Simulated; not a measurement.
# SnTe (Fm-3m): energy less the reference against strain, fitted and tested on a withheld row

The database entry behind the starting cell differs from later determinations by our own check (about 0.3 % short), so it need not match the best structure at ambient conditions.

System: SnTe (Fm-3m), 1 Sn and 1 Te in the cell. From the study “SnTe (Fm-3m): modes against biaxial strain in the (001) plane”.

Method: DFT LDA, scalar-relativistic, plane waves, PAW; PAW set soft_1. Settings shared by all rows: cutoff 420 eV, Gaussian occupations, smearing width 0.01 eV. At strain (%) -4 the gap on the mesh is under 0.05 eV, where mesh and smearing no longer suit, so this member is left out. Spin-orbit coupling is left out, which can matter for the heavy elements here. The PAW files were made for PBE; the program adapts parts of them to the functional of the run, but their partial waves stay those of PBE, an approximation that was not tested in this session. Only the zone centre was solved, so an instability at another wavevector cannot show here.

Stress is positive in compression; energies are extrapolated to zero smearing, and E0 is that at rest; imaginary frequencies occur in the series; members with a gap under 0.05 eV are left out; the edges not held and the atoms are relaxed in each cell.

The table, with one value held back:

| strain (%) | energy less the reference (meV/atom) |
| --- | --- |
| -3 | 28.32 |
| -2 | 12.13 |
| -1 | 2.92 |
| 0 | 0.00 |
| 1 | ? |
| 2 | 10.45 |
| 3 | 22.66 |
| 4 | 38.83 |

Choose a law, fit it, and give the withheld energy less the reference (strain = 1 %).

**Law.** Counted from rest, the energy starts with the square of the strain, and a cubic term holds the first anharmonic part. In symbols, E = c2 x² + c3 x³, x in %, with energy less the reference in meV/atom.

**Fit.** Least squares on 6 rows gives c2 = 2.8347 and c3 = -0.10276.

| strain (%) | computed | fit | computed − fit |
| --- | --- | --- | --- |
| -3 | 28.32 | 28.287 | 0.033 |
| -2 | 12.13 | 12.161 | -0.031 |
| -1 | 2.92 | 2.937 | -0.017 |
| 2 | 10.45 | 10.517 | -0.067 |
| 3 | 22.66 | 22.738 | -0.078 |
| 4 | 38.83 | 38.779 | 0.051 |

The cubic term is negative, so stretching costs less than compression of the same size.

**Prediction.** At strain = 1 % the law predicts 2.732 meV/atom. The computed value is 2.71 meV/atom, 0.022 below the prediction. The row lies between fitted rows, so this is an interpolation. The miss is smaller than the rms residual of the fit, 0.051.

Wall times in the study that this comes from, which may hold more runs than are used here (LDA, SnTe, 2 atoms, cutoff 420 eV), all on 4 threads of Arm Neoverse V1, shared host:

| run | k-mesh | runs | wall time |
| --- | --- | --- | --- |
| cell relaxation | 10×10×10 | 1 | 4.1 s |
| cell relaxation | 12×12×12 | 8 | 5.9 to 13 s each |
| DFPT phonons | 12×12×12 | 8 | 14 to 40 s each |

[Hosts, paths, dates, database ids (printed as entryN), source tags and the programs' standing remarks are cut or masked in the printed files.]
